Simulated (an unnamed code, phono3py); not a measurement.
# SrCl2 (Fm-3m): solver, mesh and scattering choices in phono3py, part 3 of 5

The second- and third-order constants of SrCl2 come from an earlier supercell run; what does phono3py make of them?

Measurements to reproduce:
- thermal conductivity 2.3 W/m/K near room temperature (given in “Predicting the lattice thermal conductivity of solids by solving the Boltzmann transport equation: AFLOW - AAPL an automated, accurate and efficient framework”, 2017, arXiv:1611.05481)

phono3py 4.10.0; DFT RPBE, scalar-relativistic, plane waves, PAW; phono3py on the unnamed code's force constants.

So far, κ at 300 K (W/m/K): step 2 (relaxation-time solution) 0.959; step 10 (q-mesh of the transport sums 17×17×17) 0.965; step 11 (q-mesh of the transport sums 23×23×23) 1.00; step 12 (q-mesh of the transport sums 29×29×29) 1.02; step 14 (boundary mean free path 0.03 micrometre) 0.788.

## (15) Boundary scattering, third order supercell 2×2×2, supercell 4×4×4 (run 2)

A boundary term v/L is added to each rate, a simple model of grains or a thin sample.

Input file phono3py.yaml:

```yaml
phono3py:
  version: "4.10.0"
  frequency_unit_conversion_factor: 15.633302
  symmetry_tolerance: 1.00000e-05

physical_unit:
  atomic_mass: "AMU"
  length: "angstrom"

space_group:
  type: "Fm-3m"
  number: 225
  Hall_symbol: "-F 4 2 3"

primitive_matrix:
- [  1.000000000000000,  0.000000000000000,  0.000000000000000 ]
- [  0.000000000000000,  1.000000000000000,  0.000000000000000 ]
- [  0.000000000000000,  0.000000000000000,  1.000000000000000 ]

supercell_matrix:
- [   2,   0,   0 ]
- [   0,   2,   0 ]
- [   0,   0,   2 ]

# [primitive_cell block left out]
unit_cell:
  lattice:
  - [     0.000000000000000,     3.590749273500000,     3.590749273500000 ] # a
  - [     3.590749273500000,     0.000000000000000,     3.590749273500000 ] # b
  - [     3.590749273500000,     3.590749273500000,     0.000000000000000 ] # c
  points:
  - symbol: Sr # 1
    coordinates: [  0.000000000000000,  0.000000000000000,  0.000000000000000 ]
    mass: 87.620000
    reduced_to: 1
  - symbol: Cl # 2
    coordinates: [  0.250000000000000,  0.250000000000000,  0.250000000000000 ]
    mass: 35.450000
    reduced_to: 2
  - symbol: Cl # 3
    coordinates: [  0.750000000000000,  0.750000000000000,  0.750000000000000 ]
    mass: 35.450000
    reduced_to: 3

# [supercell block left out]
phonon_supercell_matrix:
- [   4,   0,   0 ]
- [   0,   4,   0 ]
- [   0,   0,   4 ]

# [phonon_primitive_cell block left out]
# [phonon_supercell block left out]
nac:
  born_effective_charge:
  - # 1 (Sr)
    - [  2.511764927721853,  0.000000000000000,  0.000000000000000 ]
    - [  0.000000000000000,  2.511764927721853,  0.000000000000000 ]
    - [  0.000000000000000,  0.000000000000000,  2.511764927721853 ]
  - # 2 (Cl)
    - [ -1.255882463860927,  0.000000000000000,  0.000000000000000 ]
    - [  0.000000000000000, -1.255882463860927,  0.000000000000000 ]
    - [  0.000000000000000,  0.000000000000000, -1.255882463860927 ]
  - # 3 (Cl)
    - [ -1.255882463860927,  0.000000000000000,  0.000000000000000 ]
    - [  0.000000000000000, -1.255882463860927,  0.000000000000000 ]
    - [  0.000000000000000,  0.000000000000000, -1.255882463860927 ]
  dielectric_constant:
    - [  2.743242472506736,  0.000000000000000,  0.000000000000000 ]
    - [  0.000000000000000,  2.743242472506736,  0.000000000000000 ]
    - [  0.000000000000000,  0.000000000000000,  2.743242472506736 ]
  unit_conversion_factor: 14.399645
```

Command:

```console
> phono3py phono3py.yaml --mesh 15 15 15 --br --isotope --boundary-mfp 0.3 --ts 50 100 150 200 300 400 500 600 800
```

Log:

```text
[banner, memory and clock lines left out]
Rust backend (phonors) using rayon (4 threads).
Running in phono3py.load mode.
Spglib version 2.8.0
----------------------------- General settings -----------------------------
Run mode: conductivity-RTA
HDF5 data compression filter: gzip
Crystal structure was read from "phono3py.yaml".
Supercell (dim): [2 2 2]
Phonon supercell (dim-fc2): [4 4 4]
Primitive matrix:
  [1. 0. 0.]
  [0. 1. 0.]
  [0. 0. 1.]
Spacegroup: Fm-3m (225)
Use -v option to watch primitive cell, unit cell, and supercell structures.
[...]
----------- Thermal conductivity (W/m-k) with tetrahedron method -----------
#  T(K)        xx         yy         zz         yz         xz         xy
   50.0       4.952      4.952      4.952     -0.000     -0.000      0.000
  100.0       2.634      2.634      2.634     -0.000     -0.000      0.000
  150.0       1.803      1.803      1.803     -0.000     -0.000      0.000
[...]
600.0       0.472      0.472      0.472     -0.000     -0.000      0.000
  800.0       0.356      0.356      0.356     -0.000     -0.000      0.000

Thermal conductivity related properties were written into
"kappa-m151515.hdf5".
Summary of calculation was written in "phono3py.yaml".
```

Elapsed: 11 s, on 4 threads of Arm Neoverse V1, shared host; peak memory 0.26 GiB; 39 s of CPU time.

Numbers from this step:

```
κ at 300 K            : 0.9289 W/m/K
κ xx, yy, zz at 300 K : 0.9289, 0.9289, 0.9289 W/m/K
```

W/m/K. Kappa, by row:

```csv
T (K),xx,yy,zz,yz,xz,xy
50,4.952,4.952,4.952,0,0,0
100,2.634,2.634,2.634,0,0,0
150,1.803,1.803,1.803,0,0,0
200,1.372,1.372,1.372,0,0,0
300,0.9289,0.9289,0.9289,0,0,0
400,0.7023,0.7023,0.7023,0,0,0
500,0.5646,0.5646,0.5646,0,0,0
600,0.4721,0.4721,0.4721,0,0,0
800,0.3556,0.3556,0.3556,0,0,0
```

κ at 300 K goes from 0.959 in the base run to 0.929 W/(m K).

## (16) Direct solution of the linearised equation, third order supercell 2×2×2, supercell 4×4×4

Solving the linearised equation directly keeps the heat that normal processes pass on between modes; it is dearer, so the mesh may be smaller.

phono3py.yaml is that of step 15.

Command:

```console
> phono3py phono3py.yaml --mesh 11 11 11 --lbte --isotope --ts 100 300 600
```

Log:

```text
[banner, memory and clock lines left out]
Rust backend (phonors) using rayon (4 threads).
Running in phono3py.load mode.
Spglib version 2.8.0
----------------------------- General settings -----------------------------
Run mode: conductivity-LBTE
HDF5 data compression filter: gzip
Crystal structure was read from "phono3py.yaml".
Supercell (dim): [2 2 2]
Phonon supercell (dim-fc2): [4 4 4]
Primitive matrix:
  [1. 0. 0.]
  [0. 1. 0.]
  [0. 0. 1.]
Spacegroup: Fm-3m (225)
Use -v option to watch primitive cell, unit cell, and supercell structures.
NAC parameters were read from "phono3py.yaml".
fc3 was read from "fc3.hdf5".
fc2 was read from "fc2.hdf5".
----------------------------- Force constants ------------------------------
Max drift of fc3: -0.00000000 (xzx) -0.00000000 (xzx) -0.00000000 (xxz)
Max drift of fc2: 0.00000000 (zz) 0.00000000 (zz)
--------------------------- Calculation settings ---------------------------
Non-analytical term correction (NAC): True
NAC unit conversion factor:  14.39964
BZ integration: Tetrahedron-method
Temperatures: 100.0  300.0  600.0
Cutoff frequency: 0.01
Mesh sampling: [ 11 11 11 ]
Generating grid system ... [ 11 11 11 ]
fc3-r2q-transformation over three atoms: True
--------------------------- Phonon calculations ----------------------------
  PRB 50, 13035(R) (1994), PRB 55, 10355 (1997)
  G-cutoff distance: 0.92, Number of G-points: 307, Lambda: 0.16
Running harmonic phonon calculations...
------------------- Lattice thermal conductivity (LBTE) -------------------
Running heat capacity calculations...
Running velocity calculations...
Running isotope scattering calculations with tetrahedron method...
======================= Grid point 0 (1/56) =======================
q-point: ( 0.00  0.00  0.00)
Boundary mean free path (millimeter): 1000.000
Mass variance parameters: 6.10e-05 5.83e-04 5.83e-04
Number of triplets: 56
Frequency     group velocity (x, y, z)     |gv|
   0.000   (   0.000    0.000    0.000)    0.000
   0.000   (   0.000    0.000    0.000)    0.000
   0.000   (   0.000    0.000    0.000)    0.000
   3.209   (   0.000    0.000    0.000)    0.000
   3.209   (   0.000    0.000    0.000)    0.000
   3.209   (   0.000    0.000    0.000)    0.000
   4.769   (   0.000    0.000    0.000)    0.000
   4.769   (   0.000    0.000    0.000)    0.000
   4.769   (   0.000    0.000    0.000)    0.000
======================= Grid point 1 (2/56) =======================
q-point: ( 0.09  0.00  0.00)
Boundary mean free path (millimeter): 1000.000
Mass variance parameters: 6.10e-05 5.83e-04 5.83e-04
Number of triplets: 146
Frequency     group velocity (x, y, z)     |gv|
   0.527   ( -13.569   13.569   13.569)   23.502
   0.527   ( -13.569   13.569   13.569)   23.502
   0.791   ( -20.434   20.434   20.434)   35.392
   3.227   (  -0.940    0.940    0.940)    1.629
   3.227   (  -0.940    0.940    0.940)    1.629
   4.740   (   1.533   -1.533   -1.533)    2.655
   4.740   (   1.533   -1.533   -1.533)    2.655
[...]
[53 grid points left out]
======================= Grid point 310 (56/56) =======================
q-point: (-0.27  0.45  0.18)
Boundary mean free path (millimeter): 1000.000
Mass variance parameters: 6.10e-05 5.83e-04 5.83e-04
Number of triplets: 366
Frequency     group velocity (x, y, z)     |gv|
[...]
1.985   ( -17.839   -8.119    0.000)   19.600
   2.019   (   2.661    0.497   -0.000)    2.707
   2.944   (  -1.280   20.991   -0.000)   21.030
   3.192   (   2.174  -18.663    0.000)   18.789
   3.783   (   0.944   26.701   -0.000)   26.717
   4.141   (  -2.894  -24.920    0.000)   25.087
   5.194   (   3.174    3.140   -0.000)    4.465
   5.547   (   1.554   -2.456    0.000)    2.907
=================== End of collection of collisions ===================
- Collision matrix shape (1, 3, 56, 9, 3, 56, 9, 3)
- Averaging collision matrix elements by phonon degeneracy [0.024s]
- Making collision matrix symmetric (Rust) [0.002s]
Diagonalize by scipy.linalg.lapack.dsyev sum=6.1e+01 d=1.4e-14 [4.409s]
Pinv by ignoring 597/1512 dims under abs(eig)<1.0e-08 (np.dot) [0.002s]
----------- Thermal conductivity (W/m-k) with tetrahedron method -----------
#  T(K)        xx         yy         zz         yz         xz         xy
  100.0       2.786      2.786      2.786     -0.000     -0.000      0.000
  (RTA)       2.752      2.752      2.752     -0.000     -0.000      0.000
Diagonalize by scipy.linalg.lapack.dsyev sum=1.8e+02 d=0.0e+00 [4.339s]
Pinv by ignoring 597/1512 dims under abs(eig)<1.0e-08 (np.dot) [0.002s]
#  T(K)        xx         yy         zz         yz         xz         xy
  300.0       0.919      0.919      0.919     -0.000     -0.000      0.000
  (RTA)       0.908      0.908      0.908     -0.000     -0.000      0.000
Diagonalize by scipy.linalg.lapack.dsyev sum=3.5e+02 d=5.7e-14 [4.338s]
Pinv by ignoring 597/1512 dims under abs(eig)<1.0e-08 (np.dot) [0.002s]
#  T(K)        xx         yy         zz         yz         xz         xy
  600.0       0.460      0.460      0.460     -0.000     -0.000      0.000
  (RTA)       0.454      0.454      0.454     -0.000     -0.000      0.000
Thermal conductivity related properties were written into
"kappa-m111111.hdf5".
Eigenvalues of collision matrix were written into "coleigs-m111111.hdf5"
Summary of calculation was written in "phono3py.yaml".
```

Wall time 17 s (4 threads); peak memory 0.26 GiB; 23 s of CPU time.

This step gave:

```
κ at 300 K            : 0.9185 W/m/K
κ xx, yy, zz at 300 K : 0.9185, 0.9185, 0.9185 W/m/K
```

W/m/K. Kappa, by row:

```csv
T (K),xx,yy,zz,yz,xz,xy,RTA mean
100,2.786,2.786,2.786,0,0,0,2.752
300,0.9185,0.9185,0.9185,0,0,0,0.9075
600,0.4596,0.4596,0.4596,0,0,0,0.4541
```

On this mesh the direct solution gives 0.918 W/(m K) at 300 K, against 0.907 in the relaxation-time approximation.

## (17) Adding coherences, third order supercell 2×2×2, supercell 4×4×4

Close branches can carry heat by tunnelling between them, which the particle picture leaves out.

phono3py.yaml is that of step 16.

Command:

```console
> phono3py phono3py.yaml --mesh 15 15 15 --br --isotope --tt smm19 --ts 50 100 150 200 300 400 500 600 800
```

Log:

```text
[banner, memory and clock lines left out]
Rust backend (phonors) using rayon (4 threads).
Running in phono3py.load mode.
Spglib version 2.8.0
----------------------------- General settings -----------------------------
Run mode: conductivity-RTA
HDF5 data compression filter: gzip
Crystal structure was read from "phono3py.yaml".
Supercell (dim): [2 2 2]
Phonon supercell (dim-fc2): [4 4 4]
Primitive matrix:
  [1. 0. 0.]
  [0. 1. 0.]
  [0. 0. 1.]
Spacegroup: Fm-3m (225)
Use -v option to watch primitive cell, unit cell, and supercell structures.
NAC parameters were read from "phono3py.yaml".
fc3 was read from "fc3.hdf5".
fc2 was read from "fc2.hdf5".
----------------------------- Force constants ------------------------------
Max drift of fc3: -0.00000000 (xzx) -0.00000000 (xzx) -0.00000000 (xxz)
Max drift of fc2: 0.00000000 (zz) 0.00000000 (zz)
--------------------------- Calculation settings ---------------------------
Non-analytical term correction (NAC): True
NAC unit conversion factor:  14.39964
BZ integration: Tetrahedron-method
Temperature:  50.0  100.0  150.0  200.0  300.0 ... 800.0
Cutoff frequency: 0.01
Mesh sampling: [ 15 15 15 ]
Generating grid system ... [ 15 15 15 ]
fc3-r2q-transformation over three atoms: True
Optional transport type: SMM19
--------------------------- Phonon calculations ----------------------------
  PRB 50, 13035(R) (1994), PRB 55, 10355 (1997)
  G-cutoff distance: 0.92, Number of G-points: 307, Lambda: 0.16
Running harmonic phonon calculations...
-------------------- Lattice thermal conductivity (RTA) --------------------
Running heat capacity calculations...
Running velocity calculations...
Running isotope scattering calculations with tetrahedron method...
======================= Grid point 0 (1/120) =======================
q-point: ( 0.00  0.00  0.00)
Boundary mean free path (millimeter): 1000.000
Mass variance parameters: 6.10e-05 5.83e-04 5.83e-04
Number of triplets: 120
Frequency     group velocity (x, y, z)     |gv|
   0.000   (   0.000    0.000    0.000)    0.000
   0.000   (   0.000    0.000    0.000)    0.000
   0.000   (   0.000    0.000    0.000)    0.000
   3.209   (   0.000    0.000    0.000)    0.000
   3.209   (   0.000    0.000    0.000)    0.000
   3.209   (   0.000    0.000    0.000)    0.000
   4.769   (   0.000    0.000    0.000)    0.000
   4.769   (   0.000    0.000    0.000)    0.000
   4.769   (   0.000    0.000    0.000)    0.000
======================= Grid point 1 (2/120) =======================
q-point: ( 0.07  0.00  0.00)
Boundary mean free path (millimeter): 1000.000
Mass variance parameters: 6.10e-05 5.83e-04 5.83e-04
Number of triplets: 344
Frequency     group velocity (x, y, z)     |gv|
   0.389   ( -13.795   13.795   13.795)   23.894
   0.389   ( -13.795   13.795   13.795)   23.894
   0.583   ( -20.707   20.707   20.707)   35.865
   3.219   (  -0.677    0.677    0.677)    1.172
   3.219   (  -0.677    0.677    0.677)    1.172
   4.754   (   1.119   -1.119   -1.119)    1.938
   4.754   (   1.119   -1.119   -1.119)    1.938
[...]
[117 grid points left out]
======================= Grid point 802 (120/120) =======================
q-point: (-0.27  0.47  0.20)
Boundary mean free path (millimeter): 1000.000
Mass variance parameters: 6.10e-05 5.83e-04 5.83e-04
Number of triplets: 904
Frequency     group velocity (x, y, z)     |gv|
[...]
1.920   ( -12.711   -7.221    0.000)   14.619
   2.027   (   2.004    0.346   -0.000)    2.034
   2.977   (  -0.742   21.497   -0.000)   21.510
   3.166   (   1.473  -19.849    0.000)   19.904
   3.831   (   0.667   26.884   -0.000)   26.893
   4.090   (  -2.201  -25.459    0.000)   25.554
   5.208   (   2.230    2.267   -0.000)    3.180
   5.548   (   1.182   -1.843    0.000)    2.190
=================== End of collection of collisions ===================
----------- Thermal conductivity (W/m-k) with tetrahedron method -----------
#          T(K)        xx         yy         zz         yz         xz         xy
K_intra    50.0       6.436      6.436      6.436     -0.000     -0.000      0.000
K_intra   100.0       2.912      2.912      2.912     -0.000     -0.000      0.000
K_intra   150.0       1.922      1.922      1.922     -0.000     -0.000      0.000
K_intra   200.0       1.439      1.439      1.439     -0.000     -0.000      0.000
K_intra   300.0       0.959      0.959      0.959     -0.000     -0.000      0.000
K_intra   400.0       0.720      0.720      0.720     -0.000     -0.000      0.000
K_intra   500.0       0.576      0.576      0.576     -0.000     -0.000      0.000
K_intra   600.0       0.480      0.480      0.480     -0.000     -0.000      0.000
K_intra   800.0       0.360      0.360      0.360     -0.000     -0.000      0.000

K_inter    50.0       0.214      0.214      0.214     -0.000     -0.000      0.000
K_inter   100.0       0.212      0.212      0.212     -0.000     -0.000      0.000
K_inter   150.0       0.227      0.227      0.227     -0.000     -0.000      0.000
K_inter   200.0       0.234      0.234      0.234     -0.000     -0.000      0.000
K_inter   300.0       0.240      0.240      0.240     -0.000      0.000      0.000
K_inter   400.0       0.240      0.240      0.240     -0.000      0.000      0.000
K_inter   500.0       0.239      0.239      0.239     -0.000      0.000      0.000
K_inter   600.0       0.236      0.236      0.236     -0.000      0.000      0.000
K_inter   800.0       0.229      0.229      0.229     -0.000      0.000      0.000

K_TOT      50.0       6.650      6.650      6.650     -0.000     -0.000      0.000
K_TOT     100.0       3.124      3.124      3.124     -0.000     -0.000      0.000
K_TOT     150.0       2.149      2.149      2.149     -0.000     -0.000      0.000
K_TOT     200.0       1.674      1.674      1.674     -0.000     -0.000      0.000
K_TOT     300.0       1.199      1.199      1.199     -0.000     -0.000      0.000
K_TOT     400.0       0.960      0.960      0.960     -0.000     -0.000      0.000
K_TOT     500.0       0.815      0.815      0.815     -0.000     -0.000      0.000
K_TOT     600.0       0.716      0.716      0.716     -0.000     -0.000      0.000
K_TOT     800.0       0.589      0.589      0.589     -0.000     -0.000      0.000

Thermal conductivity related properties were written into
"kappa-m151515.hdf5".
Summary of calculation was written in "phono3py.yaml".
```

The job ended after 11 s (4 threads; peak memory 0.26 GiB; 39 s of CPU time).

Numbers from this step:

```yaml
kappa_at_300_k: 1.199 W/m/K
kappa_xx_yy_zz_at_300_k: 1.199, 1.199, 1.199 W/m/K
```

W/m/K. Kappa, by row:

```csv
T (K),xx,yy,zz,yz,xz,xy,intra mean,inter mean
50,6.65,6.65,6.65,0,0,0,6.436,0.2139
100,3.124,3.124,3.124,0,0,0,2.912,0.2125
150,2.149,2.149,2.149,0,0,0,1.922,0.2267
200,1.674,1.674,1.674,0,0,0,1.439,0.2343
300,1.199,1.199,1.199,0,0,0,0.9592,0.24
400,0.9601,0.9601,0.9601,0,0,0,0.7196,0.2405
500,0.8146,0.8146,0.8146,0,0,0,0.5758,0.2388
600,0.716,0.716,0.716,0,0,0,0.4799,0.2361
800,0.5892,0.5892,0.5892,0,0,0,0.36,0.2292
```

κ at 300 K goes from 0.959 in the base run to 1.20 W/(m K).

(Continued in part 4 of 5.)

[Logs are printed without paths, hosts, clocks, repeated set-up lines and the standing remarks that a program may print on its own settings, such as how far it seeks lower states.]

[Hosts, paths, dates, database ids (printed as entryN), source tags and the programs' standing remarks are cut or masked in the printed files.]

[A step with changed settings may run another functional than the one named; its input shows which.]

[Pressures of single members of a volume series are the stress at the run's cutoff; with an incomplete basis they can lie off −dE/dV of the same runs, and they are not shown converged.]
